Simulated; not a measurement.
## CrPbO3: parallel and opposed starts

Wanted: the moments of CrPbO3 and the energy of each order that was tried.

Method: PBE with U = 3.5 eV on Cr d; plane-wave spin-polarised DFT, collinear, PAW, self-consistent single point; PAW set soft_1.

Experimental background.

“Unraveling structural, electronic, and magnetic ambiguities in Pb1-deltaCrO3 with an insulating charge-transfer band structure” (2024, arxiv:2410.11649) quotes from earlier work for PbCrO3, cubic perovskite (earlier literature sample): moment (ordered Cr moment from earlier neutron diffraction) 2.2 μB [literature value quoted from earlier neutron diffraction; measurement temperature not …].

### 1. Starting point

The structure is cubic, space group Pm-3m (No. 221). Conventional cell: a = 4.011 Å, b = 4.011 Å, c = 4.011 Å, α = 90.00°, β = 90.00°, γ = 90.00°. Nearest to Cr lie 6 O at 2.01 Å. Nearest to Pb lie 12 O at 2.84 Å. Nearest to O lie 2 Cr at 2.01 Å. Farther neighbours and most contacts between anions are not listed.

### 2. Order 1, typed as ferro +

The first start has every moment pointing the same way.

File input.yaml:

```yaml
crystal:
  lattice:
    - [4.0112, 0.0, 0.0]
    - [0.0, 4.0112, 0.0]
    - [0.0, 0.0, 4.0112]
  atoms:
    - { symbol: Cr, position: [0.0, 0.0, 0.0], spin: 3.0 }
    - { symbol: Pb, position: [0.5, 0.5, 0.5] }
    - { symbol: O, position: [0.0, 0.0, 0.5] }
    - { symbol: O, position: [0.0, 0.5, 0.0] }
    - { symbol: O, position: [0.5, 0.0, 0.0] }
magnetization:
  spin_polarized: true
kpoints:
  mp_grid: { grid: [6, 6, 6] }
hamiltonian:
  xc: pbe
  hubbard:
    sites: [{ species: Cr, l: d, u_eff: 3.5 }]
    projectors: ortho-atomic
  pseudopotentials: { kind: paw, paw: { folder: soft_1 } }
scf:
  occupations: { method: fermi_dirac, width: 0.05 }
checkpoint:
  write: ground.run
  compress: false
  write_wavefunctions: false
  write_every: 100000
```

On the command line:

```
dft run input.yaml --threads 4 --pin off --max-ram 8192MiB --backend cpu --events-out ev --progress --plain --runs-dir out
```

Numbers of over 12 decimals in the logs are rounded to 6 here.

The log of the run:

```text
Engine: dft, x86_64-unknown-linux-gnu
Pseudopotentials: kind: paw
Pseudopotential: Cr, paw, valence charge 14, recommended cutoff 420 eV (normal), soft_1/Cr.paw
Pseudopotential: Pb, paw, valence charge 14, recommended cutoff 420 eV (normal), soft_1/Pb.paw
Pseudopotential: O, paw, valence charge 6, recommended cutoff 420 eV (normal), soft_1/O.paw
Functional definition: PBE
  parameter kappa = 0.804
  parameter beta = 0.066725
  exchange = pbe_x(kappa = kappa, mu = beta*pi^2/3)
  correlation = pbe_c(beta = beta)
Crystal: 5 atoms, lattice volume = 64.539 Å³
Basis set: ecut = 420 eV, 1237 PW (Γ)
Bands: 30, of which v1, the nominal top of the filled ones, is band 23 counted from 1 (22 counted from 0)
Symmetry: 48 space group operations
Space group: Pm-3m (ITA 221), of the structure as read, at distance tolerance 4.0e-5 Å
Magnetic group: BNS 221.92 (UNI 1594), of the structure as read, at distance tolerance 4.0e-5 Å
k-points: 20 of 216
Non-local potential: Cr, projectors of the file, l = 0: 3, l = 1: 2, l = 2: 3, l = 3: 1
Non-local potential: Pb, projectors of the file, l = 0: 2, l = 1: 2, l = 2: 2, l = 3: 1
Non-local potential: O, projectors of the file, l = 0: 2, l = 1: 2, l = 2: 1
PAW form: soft (Blöchl's): semilocal exchange-correlation on the pseudo side does not see the compensation charge
PAW one-centre angular grid: Cr, 590 points (default); XC on 64 Gauss nodes
PAW one-centre angular grid: Pb, 590 points (default); XC on 64 Gauss nodes
PAW one-centre angular grid: O, 110 points (default); XC on 64 Gauss nodes
Initial density: superposition of atomic densities (chi_scale 0.1, normalization cell, long waves kept (reshape's long-wave potential 0.00 eV rms))
Starting moments: Σ|m| = 3 μB on 1 of 5 sites
Initial wavefunctions: pseudopotential atomic-orbital guess
Functional: x = pbe(κ = 0.804, μ = 0.219515), c = pbe(β = 0.066725)
SCF iter   1: F=—  HF=-16984.957551 eV  |F-HF|=—  |Δ(HF+E_count)|=         —  Δρ=4.11e-2 (↑3.92e-2 ↓4.11e-2)  dr2=1.94e0  dr2_m=5.64e-1  M=2.001 μB ∫|m|=3.265 μB  β_m=0.30  ethr=3.10e-3  ⟨swp⟩=5.8  Hψ=4564  notcnv=0
preconditioner: auto → Kerker (q_TF=auto, 2.579 Å⁻¹)  [metal: Δε(μ)=0.024 eV  Ē_g=12.629 eV  σ=0.050 eV  W_gap=0.12  n_scr=18 (ndim 8)  ℏωp=28.5 eV  f_vac=0.000  D(μ)=3.28/eV (n_scr^D=26)]
spin=Collinear: Kerker preconditioning applied to the charge; magnetization (m = ρ↑ − ρ↓) channel mixes plain (no charge-response kernel on spin).
SCF iter   2: F=—  HF=-16985.303314 eV  |F-HF|=—  |Δ(HF+E_count)|=   3.46e-1  Δρ=2.74e-2 (↑2.47e-2 ↓2.74e-2)  dr2=6.65e-1  dr2_m=2.57e-1  M=2.014 μB ∫|m|=3.441 μB  β_m=0.30  ethr=3.10e-3  ⟨swp⟩=2.0  Hψ=1708  notcnv=0  defer=59
SCF iter   3: F=—  HF=-16985.537896 eV  |F-HF|=—  |Δ(HF+E_count)|=   2.35e-1  Δρ=2.18e-2 (↑2.18e-2 ↓1.85e-2)  dr2=3.40e-1  dr2_m=1.64e-1  M=2.002 μB ∫|m|=3.372 μB  β_m=0.30  ethr=1.45e-3  ⟨swp⟩=2.0  Hψ=1330  notcnv=0  defer=61
SCF iter   4: F=—  HF=-16985.677526 eV  |F-HF|=—  |Δ(HF+E_count)|=   1.40e-1  Δρ=1.56e-2 (↑1.56e-2 ↓1.08e-2)  dr2=7.36e-2  dr2_m=8.45e-2  M=2.002 μB ∫|m|=3.408 μB  β_m=0.30  ethr=7.40e-4  ⟨swp⟩=3.1  Hψ=2372  notcnv=0  defer=60
SCF iter   5: F=—  HF=-16985.771957 eV  |F-HF|=—  |Δ(HF+E_count)|=   9.44e-2  Δρ=1.02e-2 (↑1.02e-2 ↓9.61e-3)  dr2=1.98e-2  dr2_m=5.23e-2  M=2.001 μB ∫|m|=3.367 μB  β_m=0.30  ethr=1.60e-4  ⟨swp⟩=2.0  Hψ=1968  notcnv=0  defer=60
SCF iter   6: F=—  HF=-16985.831525 eV  |F-HF|=—  |Δ(HF+E_count)|=   5.96e-2  Δρ=7.09e-3 (↑6.79e-3 ↓7.09e-3)  dr2=7.02e-3  dr2_m=2.67e-2  M=2.001 μB ∫|m|=3.406 μB  β_m=1.00  ethr=4.31e-5  ⟨swp⟩=2.1  Hψ=2070  notcnv=0  defer=61
SCF iter   7: F=—  HF=-16985.879699 eV  |F-HF|=—  |Δ(HF+E_count)|=   4.82e-2  Δρ=2.02e-3 (↑2.02e-3 ↓1.06e-3)  dr2=3.46e-3  dr2_m=8.76e-4  M=2.001 μB ∫|m|=3.444 μB  β_m=1.00  ethr=1.53e-5  ⟨swp⟩=2.0  Hψ=2370  notcnv=0  defer=62
SCF iter   8: F=—  HF=-16985.898190 eV  |F-HF|=—  |Δ(HF+E_count)|=   1.85e-2  Δρ=1.29e-3 (↑1.29e-3 ↓4.41e-4)  dr2=4.43e-4  dr2_m=3.37e-4  M=2.000 μB ∫|m|=3.431 μB  β_m=0.30  ethr=7.53e-6  ⟨swp⟩=2.4  Hψ=1824  notcnv=0  defer=62
SCF iter   9: F=—  HF=-16985.910659 eV  |F-HF|=—  |Δ(HF+E_count)|=   1.25e-2  Δρ=1.08e-3 (↑1.08e-3 ↓6.02e-4)  dr2=1.13e-4  dr2_m=4.02e-4  M=2.001 μB ∫|m|=3.428 μB  β_m=0.30  ethr=9.62e-7  ⟨swp⟩=2.0  Hψ=1984  notcnv=0  defer=62
SCF iter  10: F=—  HF=-16985.918200 eV  |F-HF|=—  |Δ(HF+E_count)|=   7.54e-3  Δρ=1.26e-3 (↑1.26e-3 ↓5.49e-4)  dr2=2.79e-4  dr2_m=4.69e-4  M=2.001 μB ∫|m|=3.422 μB  β_m=0.30  ethr=2.46e-7  ⟨swp⟩=2.0  Hψ=2095  notcnv=0  defer=62
[...]
SCF iter  13: F=—  HF=-16985.927203 eV  |F-HF|=—  |Δ(HF+E_count)|=   1.73e-3  Δρ=8.39e-4 (↑8.39e-4 ↓5.93e-4)  dr2=2.08e-5  dr2_m=3.03e-4  M=2.001 μB ∫|m|=3.415 μB  β_m=0.30  ethr=4.80e-9  ⟨swp⟩=2.4  Hψ=2133  notcnv=0  defer=62
SCF iter  14: F=—  HF=-16985.928273 eV  |F-HF|=—  |Δ(HF+E_count)|=   1.07e-3  Δρ=6.89e-4 (↑5.45e-4 ↓6.89e-4)  dr2=1.37e-5  dr2_m=2.24e-4  M=2.001 μB ∫|m|=3.414 μB  β_m=0.30  ethr=4.80e-9  ⟨swp⟩=2.7  Hψ=2137  notcnv=0  defer=62
SCF iter  15: F=—  HF=-16985.928957 eV  |F-HF|=—  |Δ(HF+E_count)|=   6.85e-4  Δρ=6.55e-4 (↑6.55e-4 ↓4.79e-4)  dr2=1.03e-5  dr2_m=1.90e-4  M=2.001 μB ∫|m|=3.410 μB  β_m=0.30  ethr=4.80e-9  ⟨swp⟩=2.5  Hψ=2116  notcnv=0  defer=62
Mixer restart at iter 15: flushing history
spin-set hold released at iteration 15 (site moments' squared step at or under half its running peak, from the soft ceiling on): the magnetisation degrees of freedom join the quasi-Newton model from the next iteration; the mixer history was flushed
SCF iter  16: F=—  HF=-16985.929390 eV  |F-HF|=—  |Δ(HF+E_count)|=   4.33e-4  Δρ=5.70e-4 (↑5.70e-4 ↓4.11e-4)  dr2=4.65e-6  dr2_m=1.42e-4  M=2.001 μB ∫|m|=3.409 μB  β_m=0.54  ethr=4.80e-9  ⟨swp⟩=2.4  Hψ=2102  notcnv=0  defer=62
SCF iter  17: F=—  HF=-16985.930146 eV  |F-HF|=—  |Δ(HF+E_count)|=   7.56e-4  Δρ=3.97e-4 (↑3.97e-4 ↓8.65e-5)  dr2=6.19e-5  dr2_m=3.31e-5  M=2.001 μB ∫|m|=3.399 μB  β_m=0.59  ethr=4.80e-9  ⟨swp⟩=3.1  Hψ=2453  notcnv=0  defer=62
SCF iter  18: F=—  HF=-16985.930171 eV  |F-HF|=—  |Δ(HF+E_count)|=   2.53e-5  Δρ=9.85e-5 (↑8.63e-5 ↓9.85e-5)  dr2=3.12e-6  dr2_m=3.68e-6  M=2.001 μB ∫|m|=3.399 μB  β_m=0.78  ethr=4.80e-9  ⟨swp⟩=2.5  Hψ=2141  notcnv=0  defer=62
SCF iter  19: F=—  HF=-16985.930176 eV  |F-HF|=—  |Δ(HF+E_count)|=   4.67e-6  Δρ=5.73e-5 (↑5.73e-5 ↓2.01e-5)  dr2=9.42e-7  dr2_m=8.70e-7  M=2.001 μB ∫|m|=3.397 μB  β_m=0.89  ethr=4.80e-9  ⟨swp⟩=2.0  Hψ=2018  notcnv=0  defer=62
SCF iter  20: F=—  HF=-16985.930176 eV  |F-HF|=—  |Δ(HF+E_count)|=   3.55e-7  Δρ=2.03e-5 (↑2.03e-5 ↓6.54e-6)  dr2=1.59e-7  dr2_m=9.73e-8  M=2.001 μB ∫|m|=3.396 μB  β_m=0.95  ethr=2.05e-9  ⟨swp⟩=1.5  Hψ=1409  notcnv=0  defer=62
SCF iter  21: F=-16985.930176 eV  HF=-16985.930176 eV  |F-HF|=1.46e-8  |Δ(HF+E_count)|=   1.96e-8  Δρ=4.08e-6 (↑4.08e-6 ↓1.95e-6)  dr2=1.75e-8  dr2_m=8.60e-10  M=2.001 μB ∫|m|=3.396 μB  ethr=2.17e-10  ⟨swp⟩=2.0  Hψ=2274  notcnv=0
SCF 1 converged in 21 iterations: F = -16985.930176 eV  dr2 = 1.75e-8
  greatest PAW one-centre occupation: 1.000 electrons in one spin orbital (limit 2), on the Cr atom at site 0 (counted from 0), in its partial waves of l = 0
SCF converged after 21 iterations
Magnetization: 2.0007 μB (24.0003 up, 21.9997 down)
Absolute magnetization: 3.3779 μB (∫|ρ↑−ρ↓|, with the PAW one-centre terms)
Spin contamination: 0.4938 ħ² per cell (⟨S²⟩ above its minimum at these occupations)
Per-site moments (μB) at R_I (Å): [(2.228664, 0.827310), (-0.035428, 1.169993), (-0.202421, 0.827310), (-0.202421, 0.827310), (-0.202421, 0.827310)]
Free energy (F): -16985.930176 eV
Harris-Foulkes:  -16985.930176 eV  (|F-HF|=1.46e-8)
Internal energy: -16985.905290 eV  (E = F + TS)
E sigma→0 (E₀):  -16985.917733 eV
Entropy (-TS):   -0.024886 eV (-4.977 meV/atom)
Fermi energy:    9.697270 eV
--- Per-component energies (eV) ---
  E_band       = -273.580268
  E_kinetic    = 1084.287613
  E_local      = -3354.181786  (includes V_loc(G=0)·N_el)
  E_nonlocal   = 505.629413
  E_hartree    = 1353.826510
  E_xc         = -533.679541
  E_vxc        = -555.354608  (∫ρ·V_xc dr)
  E_hubbard    = 2.406396  (on-site DFT+U / exact-exchange correction)
  E_vhub       = -2.703815  (the Hubbard potential's part of the band-sum identity)
  E_paw        = -12093.963233  (= ΣΔE_a)
  E_vpaw       = -658.911191  (= ΣTr[D̂ρ^β])
  E_aug_tail   = 0.002601  (compensation charges beyond the density's cutoff)
  E_ewald      = -3950.233263
  E_smearing   = -0.024886  (= −TS)
  E_closure    = -0.000000  (closes the sum)
  Σ components = -16985.930176   (vs F -16985.930176, Δ=0.00e0)
Occupation matrices written to <dir>
```

The job ended after 3.2 s (4 threads of Intel Xeon at 2.60GHz (Ice Lake), shared host; peak memory 0.44 GiB).

In the SCF lines HF is the Harris–Foulkes energy and dr2 the Hartree energy of the density residual, in eV; the loop may stop once dr2 is under the threshold and the program's other checks hold. Hψ counts applications of the Hamiltonian.

Site moment by atom:

```tsv
atom	site moment (μB)
Cr1	2.23
Pb2	-0.04
O3	-0.20
O4	-0.20
O5	-0.20
```

The run ends ferromagnetic, with moments up to 2.23 μB.

### 3. Run 2 (antiferro q=(0,0,1/2) +−)

Wavevectors q are in fractions of the reciprocal vectors of the first cell as typed.

Now an order with opposed moments, at the same cutoff and smearing.

To compare like with like, the orbital state of the lowest run so far is carried over.

This order needs a doubled cell of 10 atoms.

File input.yaml:

```yaml
crystal:
  lattice:
    - [4.0112, 0.0, 0.0]
    - [0.0, 4.0112, 0.0]
    - [0.0, 0.0, 8.0224]
  atoms:
    - { symbol: Cr, position: [0.0, 0.0, 0.0], spin: 3.0 }
    - { symbol: Cr, position: [0.0, 0.0, 0.5], spin: -3.0 }
    - { symbol: Pb, position: [0.5, 0.5, 0.25] }
    - { symbol: Pb, position: [0.5, 0.5, 0.75] }
    - { symbol: O, position: [0.0, 0.0, 0.25] }
    - { symbol: O, position: [0.0, 0.0, 0.75] }
    - { symbol: O, position: [0.0, 0.5, 0.0] }
    - { symbol: O, position: [0.0, 0.5, 0.5] }
    - { symbol: O, position: [0.5, 0.0, 0.0] }
    - { symbol: O, position: [0.5, 0.0, 0.5] }
magnetization:
  spin_polarized: true
kpoints:
  mp_grid: { grid: [6, 6, 3] }
hamiltonian:
  xc: pbe
  hubbard:
    occupation_matrices:
      a0_more:
        matrix:
          - [0.3601, 0.0, 0.0, 0.0, 0.0]
          - [0.0, 0.9114, 0.0, 0.0, 0.0]
          - [0.0, 0.0, 0.9114, 0.0, 0.0]
          - [0.0, 0.0, 0.0, 0.3601, 0.0]
          - [0.0, 0.0, 0.0, 0.0, 0.9114]
      a0_less:
        matrix:
          - [0.2592, 0.0, 0.0, 0.0, 0.0]
          - [0.0, 0.1075, 0.0, 0.0, 0.0]
          - [0.0, 0.0, 0.1075, 0.0, 0.0]
          - [0.0, 0.0, 0.0, 0.2592, 0.0]
          - [0.0, 0.0, 0.0, 0.0, 0.1075]
    sites:
      - { site: 0, l: d, u_eff: 3.5, starting_ns: [{ spin: up, occupation_matrix: a0_more }, { spin: down, occupation_matrix: a0_less }] }
      - { site: 1, l: d, u_eff: 3.5, starting_ns: [{ spin: up, occupation_matrix: a0_less }, { spin: down, occupation_matrix: a0_more }] }
    projectors: ortho-atomic
  pseudopotentials: { kind: paw, paw: { folder: soft_1 } }
scf:
  occupations: { method: fermi_dirac, width: 0.05 }
  lower_state_search: "off"
checkpoint:
  write: ground.run
  compress: false
  write_wavefunctions: false
  write_every: 100000
```

The log of the run:

```text
[...]
Crystal: 10 atoms, lattice volume = 129.078 Å³
Basis set: ecut = 420 eV, 2475 PW (Γ)
Bands: 59, of which v1, the nominal top of the filled ones, is band 46 counted from 1 (45 counted from 0)
Symmetry: 16 space group operations
[...]
k-points: 20 of 108
[...]
Starting moments: Σ|m| = 6 μB on 2 of 10 sites
Starting magnetic order: antiferromagnet; a translation exchanges its spin sublattices: spin-degenerate at every k-point
[...]
SCF iter   1: F=—  HF=-33971.098354 eV  |F-HF|=—  |Δ(HF+E_count)|=         —  Δρ=4.71e-2 (↑4.71e-2 ↓4.71e-2)  dr2=6.01e0  dr2_m=1.34e0  M=0.000 μB ∫|m|=5.720 μB  β_m=0.30  ethr=3.10e-3  ⟨swp⟩=5.8  Hψ=4041  notcnv=0  defer=25
[...]
SCF iter  20: F=-33971.696335 eV  HF=-33971.696335 eV  |F-HF|=1.11e-8  |Δ(HF+E_count)|=   2.26e-8  Δρ=3.70e-6 (↑3.70e-6 ↓3.70e-6)  dr2=3.41e-8  dr2_m=1.06e-8  M=0.000 μB ∫|m|=6.167 μB  ethr=1.09e-10  ⟨swp⟩=2.0  Hψ=2184  notcnv=0
SCF 1 converged in 20 iterations: F = -33971.696335 eV  dr2 = 3.41e-8
[...]
SCF converged after 20 iterations
Magnetization: 0.0000 μB (46.0000 up, 46.0000 down)
Absolute magnetization: 6.1668 μB (∫|ρ↑−ρ↓|, with the PAW one-centre terms)
[...]
Per-site moments (μB) at R_I (Å): [(2.201244, 0.827310), (-2.201244, 0.827310), (-7.822095519620323e-16, 1.169993), (7.882141609468945e-16, 1.169993), (6.259929280657341e-16, 0.827310), (-4.261948081546444e-16, 0.827310), (-0.167580, 0.827310), (0.167580, 0.827310), (-0.167580, 0.827310), (0.167580, 0.827310)]
Free energy (F): -33971.696335 eV
[...]
Internal energy: -33971.629191 eV  (E = F + TS)
E sigma→0 (E₀):  -33971.662763 eV
Entropy (-TS):   -0.067143 eV (-6.714 meV/atom)
Fermi energy:    9.655895 eV
[...]
--- Specified on-site occupations, and those of the state reported ---
  electrons in the specified blocks: 8.5906 specified, 8.6052 found
  site 1 (l=d) ↓: largest change of an orbital's occupation 0.0302; electrons 3.4544 specified, 3.4384 found; spectral distance 0.0314
  site 0 (l=d) ↑: largest change of an orbital's occupation 0.0302; electrons 3.4544 specified, 3.4384 found; spectral distance 0.0314
[...]
Occupation matrices written to <dir>
```

The job ended after 3.7 s (4 threads; peak memory 0.71 GiB; 13 s of CPU time).

Site moment by atom:

```tsv
atom	site moment (μB)
Cr1	2.20
Cr2	-2.20
Pb3	0.00
Pb4	0.00
O5	0.00
O6	0.00
O7	-0.17
O8	0.17
O9	-0.17
O10	0.17
```

The run ends antiferromagnetic, with moments up to 2.20 μB, 16.4 meV an atom above the first run in free energy.

(Continued in part 2 of 2.)

[Logs and program files are shortened in this print: banners, set-up blocks, solver, clock and traceback lines can be left out without a mark of their own.]

[Logs are printed without paths, hosts, clocks, repeated set-up lines and the standing remarks that a program may print on its own settings, such as how far it seeks lower states.]

[Hosts, paths, dates, database ids (printed as entryN), source tags and the programs' standing remarks are cut or masked in the printed files.]

[Where a cell is said to come from a database of computed structures, the database is the Materials Project.]
